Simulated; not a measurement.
# Effective band structure of ZnPt3, part 3 of 3

How much of the parent's band structure survives the superstructure in ZnPt3?

DFT, r2SCAN, plane-wave PAW, default files, scalar-relativistic (the session's first sound run).

So far. Step 2 (Effective bands): At the Fermi level the DOS is 3.86 states/eV a cell, and on the broadened curves Pt 5d holds 74 % of the total there.

## 3. With spin–orbit coupling

This step: DFT, r2SCAN, plane-wave PAW, default files, with spin-orbit coupling.

Spin–orbit coupling splits and shifts levels of heavy atoms, so the bands are solved again with spinors.

Input file input.yaml:

```yaml
crystal:
  lattice:
    - [3.893, 0.0, 0.0]
    - [0.0, 3.893, 0.0]
    - [0.0, 0.0, 3.893]
  atoms:
    - { symbol: Pt, position: [0.5, 0.5, 0.0] }
    - { symbol: Pt, position: [0.5, 0.0, 0.5] }
    - { symbol: Pt, position: [0.0, 0.5, 0.5] }
    - { symbol: Zn, position: [0.0, 0.0, 0.0] }
kpoints:
  mp_grid: { grid: [10, 10, 10] }
scf:
  occupations: { method: fermi_dirac, width: 0.05 }
  n_extra_bands: 20
hamiltonian:
  xc: r2scan
  pseudopotentials: { kind: paw_fr }
output:
  forces: true
  stress: true
  eigenstates:
    kpoints:
      - [0.0, 0.0, 0.0]
      - [0.0, 0.08333333, 0.0]
      - [0.0, 0.16666667, 0.0]
      - [0.0, 0.25, 0.0]
      - [0.0, 0.33333333, 0.0]
      - [0.0, 0.41666667, 0.0]
      # [... 44 more points ...]
      - [0.16666667, 0.0, 0.0]
      - [0.08333333, 0.0, 0.0]
    e_range: [-9.0, 4.0]
    unfold: { supercell_matrix: [[-1, 1, 1], [1, -1, 1], [1, 1, -1]] }
magnetization:
  noncollinear: true
  spin_orbit: true
```

On the command line:

```
$ dft run input.yaml --threads 4 --pin off --max-ram 10240MiB --backend cpu --events-out ev --progress --plain --runs-dir out
```

Numbers of over 12 decimals in the logs are rounded to 6 here.

The log of the run:

```text
[...]
non-collinear run that drives no moment, with spin-orbit: no starting moment large enough to seed its density (crystal.atoms[].spin), no starting occupations that ask for one, no magnetisation constraint and no magnetic field, so the semilocal B_xc is pinned to zero
Crystal: 4 atoms, lattice volume = 59.000 Å³
Basis set: ecut = 500 eV, 1503 PW (Γ), exchange–correlation on 120×120×120 points (64 copies of the dense FFT grid, shifted against one another)
Bands: 86, of which v1, the nominal top of the filled ones, is band 66 counted from 1 (65 counted from 0)
Symmetry: 48 space group operations + 48 with time reversal
[...]
k-points: 56 of 1000
Projection manifold: j_resolved (fully-relativistic pseudo-atomic orbitals)
[...]
SCF iter   1: F=—  HF=-40862.083419 eV  |F-HF|=—  |Δ(HF+E_count)|=         —  Δρ=1.07e-1  dr2=6.96e0  dr2_τ=5.96e-2  dr2_m=0.00e0 (ungated)  ethr=3.10e-3  |M|=0.00e0 ∫|m|=0.00e0 μB  |m|>n=0.0e0 m-floor=0.0e0 τ_xc=0.0e0  β_m=0.30  ⟨swp⟩=5.8  Hψ=10216  notcnv=0  defer=270
[...]
spin=Noncollinear: Kerker preconditioning applied to the charge; magnetization (m_x, m_y, m_z) channels mix plain (no charge-response kernel on spin).
SCF iter   2: F=—  HF=-40860.944896 eV  |F-HF|=—  |Δ(HF+E_count)|=    1.14e0  Δρ=6.46e-2  dr2=2.53e0  dr2_τ=2.33e-2  dr2_m=0.00e0 (ungated)  ethr=3.10e-3  |M|=0.00e0 ∫|m|=0.00e0 μB  |m|>n=0.0e0 m-floor=0.0e0 τ_xc=0.0e0  β_m=0.49  ⟨swp⟩=2.0  Hψ=4183  notcnv=0  defer=674
[...]
SCF iter  10: F=-40860.572641 eV  HF=-40860.572641 eV  |F-HF|=1.17e-8  |Δ(HF+E_count)|=   1.66e-7  Δρ=6.49e-6  dr2=1.84e-8  dr2_τ=2.87e-10  dr2_m=0.00e0 (ungated)  ethr=1.52e-10  |M|=0.00e0 ∫|m|=0.00e0 μB  |m|>n=0.0e0 m-floor=0.0e0 τ_xc=0.0e0  ⟨swp⟩=10.6  Hψ=12104  notcnv=0
SCF 1 converged in 10 iterations: F = -40860.572641 eV  dr2 = 1.84e-8
[...]
NSCF: frozen V_eff on 52 k-points
SCF converged after 10 iterations
Magnetization: |M| = 0.0000 μB,  M = (+0.0000, +0.0000, +0.0000) μB
Absolute magnetization: 0.0000 μB (∫|m|)
  site 0: m = (+0.0000, +0.0000, +0.0000) μB, |m| = 0.0000 μB  (R = 1.14 Å)
  site 1: m = (+0.0000, +0.0000, +0.0000) μB, |m| = 0.0000 μB  (R = 1.14 Å)
  site 2: m = (+0.0000, +0.0000, +0.0000) μB, |m| = 0.0000 μB  (R = 1.14 Å)
  site 3: m = (+0.0000, +0.0000, +0.0000) μB, |m| = 0.0000 μB  (R = 1.14 Å)
Free energy (F): -40860.572641 eV
[...]
Internal energy: -40860.538575 eV  (E = F + TS)
E sigma→0 (E₀):  -40860.555608 eV
Entropy (-TS):   -0.034066 eV (-8.516 meV/atom)
Fermi energy:    20.444686 eV
[...]
--- Stress (GPa, compression-positive) ---
        0.267501      -0.000000       0.000000
       -0.000000       0.267501       0.000000
       -0.000000       0.000000       0.267501
  P = ⅓ Tr σ = 0.2675 GPa (2.675 kbar)
--- Band table (eV; the first three rows and the last of 56) ---
  k-point 0: bands = [... 62 lower, 21.3636, 21.3636, 21.3636, 21.3636, 21.4638, 21.4638, 21.4638, 21.4638, ... 16 higher]
  k-point 1: bands = [... 62 lower, 20.7059, 20.7059, 21.0082, 21.0082, 21.3293, 21.3293, 22.3471, 22.3471, ... 16 higher]
  k-point 2: bands = [... 62 lower, 20.0957, 20.0957, 20.3168, 20.3168, 21.2438, 21.2438, 23.4638, 23.4638, ... 16 higher]
  k-point 55: bands = [... 62 lower, 19.7289, 19.7289, 20.1009, 20.1009, 20.3657, 20.3657, 20.9379, 20.9379, ... 16 higher]
```

The job ended after 35 s (4 threads of Intel Xeon Platinum 8488C (Sapphire Rapids), shared host; peak memory 1.3 GiB).

Numbers from this step:

```yaml
free_energy: -40860.5726 eV
energy_at_zero_smearing: -40860.5556 eV
smearing_term_ts: 0.03407 eV
fermi_energy: 20.44 eV
pressure: 0.2675 GPa
```

A(k,E), total over k along the path and E. Zero: Fermi level.

Ten even steps from '_' (0.02 eV⁻¹) to '@' (3.06 eV⁻¹), each cell a mean:
```
____________________--__________________________--______..__
______________--____....________________________________--__
______________..______--..____________________::________....
____________::--______..______________________..__________--
____________**::__________________________..__::____......**
__________::%%==..________________________::==..__..------**
__..____..##++++--::__..::..______________..----::::____--==
==::----++**::----::..__......::----::....--==::..____..--::
****::..++##::::----==----++++##**####**##%%==::....__::--::
====++++%%--....==========++##====--++%%##**++----==----::..
**++++##==::----::--====--++--==****======++++::--==++------
..====::==..__::....--====----==..::::..::----==::..::::--__
__..++++::______::....----..::..____::..==::::++::::::--..__
____--==..______::--::::--::::______::====::::--++====::____
::::::..........::--++++++**--::::::::==------==++++--::::..
****--..::--====++**##**++++####****##**--......====**++====
@@%%++==++======------::..::==##@@@@++--==--------++::--====
......::::........::--++--..............::--==------==::....
__..::----::....----==++##--....____..--==----==++======::..
::==++##@@@@##%%%%%%##**##%%++==::--==++======******##%%@@%%
--::::++==**%%**--::....::++..::----::--**##**==::....::++##
____::::____....__________::::________==......____________..
```
Columns: k along the path (Å⁻¹) from 0 to 7.24 (not evenly spaced); rows upwards: E (eV) from -8.7 to 3.7.

Peaks of A(k,E) at the labelled points: for each region the eleven nearest the zero at most, each over 6 % of that point's highest, and the highest may be left out; weight and spread sum the levels within three half widths or 0.3 eV, so near peaks share levels. Peaks of the spectral function, the first 40 of 56 rows:

```
point  weight on  E (eV)  A (1/eV)  weight near the peak  rms spread of levels (eV)
    Γ      total   -7.62     1.653                 1.299                      0.122
    Γ      total   -5.62     4.012                 2.727                      0.082
    Γ      total   -4.92      2.41                 2.027                      0.268
    Γ      total   -2.22     2.739                 2.491                      0.211
    Γ      total   -1.82     2.218                 2.491                      0.211
    Γ      total   -0.84     3.635                 2.206                          0
    Γ      total    0.96     0.296                 0.175                      0.181
    X      total   -7.58     4.284                 3.567                      0.137
    X      total    -5.6     1.655                 1.091                      0.089
    X      total   -4.92     1.654                 1.324                      0.256
    X      total   -2.22     1.508                  1.17                      0.193
    X      total   -0.82      1.13                 0.598                          0
    X      total    0.34     2.524                 2.632                      0.294
    X      total    0.96     4.302                 3.942                      0.311
    U      total   -7.32     3.064                 2.633                      0.144
    U      total   -6.52     1.461                 0.704                          0
    U      total   -5.28     2.301                  2.25                      0.258
    U      total   -4.84     1.617                  2.11                      0.231
    U      total   -3.88     1.643                 0.942                       0.06
    U      total   -2.86     0.645                 0.273                          0
    U      total    -1.9     1.809                 1.551                      0.145
    U      total   -1.72     1.817                 1.551                      0.145
    U      total   -0.94     1.497                 0.854                      0.069
    U      total   -0.16       1.5                 0.841                          0
    U      total    0.42      0.47                 1.015                      0.233
    K      total   -7.32     3.064                 2.633                      0.144
    K      total   -6.52     1.461                 0.704                          0
    K      total   -5.28     2.301                  2.25                      0.258
    K      total   -4.84     1.617                  2.11                      0.231
    K      total   -3.88     1.643                 0.942                       0.06
    K      total   -2.86     0.645                 0.273                          0
    K      total    -1.9     1.809                 1.551                      0.145
    K      total   -1.72     1.817                 1.551                      0.145
    K      total   -0.94     1.497                 0.854                      0.069
    K      total   -0.16       1.5                 0.841                          0
    K      total    0.42      0.47                 1.015                      0.233
    L      total    -7.9     2.877                     2                      0.093
    L      total   -7.04      1.87                     1                          0
    L      total      -6     2.024                   1.5                      0.127
    L      total   -4.38     1.735                     1                          0
```

Levels are drawn here with a half width of 0.2 eV, so heights of A(k,E) don't compare between steps with other widths.

## 4. Outcome

```yaml
least_gap_of_the_main_run_on_its_meshes_and_path: under 0.05 eV or none
weight_of_the_stored_levels_near_the_edges_6_ev_each_way_at_most_held_by_levels_of_under_half_a_state: 54 %, in 9.2 levels a point
strongest_listed_peak_within_13_ev_of_the_zero_at_1486p7_ev: 1.7 eV binding, mostly Pt 5d
strongest_listed_peak_within_13_ev_of_the_zero_at_21p2_ev: 1.7 eV binding, mostly Pt 5d
pt_5d_centre_of_the_filled_part: -3.44 eV (9.0 states an atom)
```

In ZnPt3, 23 % of the unfolded weight of the stored levels near the edges (6 eV each way at most) lies in levels of weight 0.8 or more, which follow one band of the small cell, and 54 % in levels under 0.5; close or degenerate levels can share a band's weight without a visible splitting, and the cell has no clear gap on its mesh. At 21.2 eV the valence spectrum has its highest listed peaks within 10.8 eV at 1.7 eV (Pt 5d), 3.8 eV (Pt 5d), 5.0 eV (Pt 5d) and 7.1 eV (Pt 5d). At 1486.7 eV the valence spectrum has its highest listed peaks within 11.5 eV at 1.7 eV (Pt 5d), 3.9 eV (Pt 5d), 5.0 eV (Pt 5d) and 7.2 eV (Zn 3d). The shell named is the one with most of the intensity, cross sections included, not always the one with most states there. Semilocal functionals put filled localised shells such as Zn 3d too near the top of the filled states. The small cell is a construct: the lattice that results if the sites told apart by the superstructure are taken as alike. No such crystal need exist. Point labels of the unfolded spectra are those of the small cell's ideal zone; band tables of other cells use their own zones, and a strained cell shifts the points a little. In an ordered cell, fractional weights come from the new period, which folds the small cell's bands onto each other and mixes them.

[Logs are printed without paths, hosts, clocks, repeated set-up lines and the standing remarks that a program may print on its own settings, such as how far it seeks lower states.]

[Hosts, paths, dates, database ids (printed as entryN), source tags and the programs' standing remarks are cut or masked in the printed files.]

[Maps of the electrostatic potential energy from the program leave out the sawtooth potential of an applied field or a dipole correction, so their vacuum need not be flat; work functions include it.]
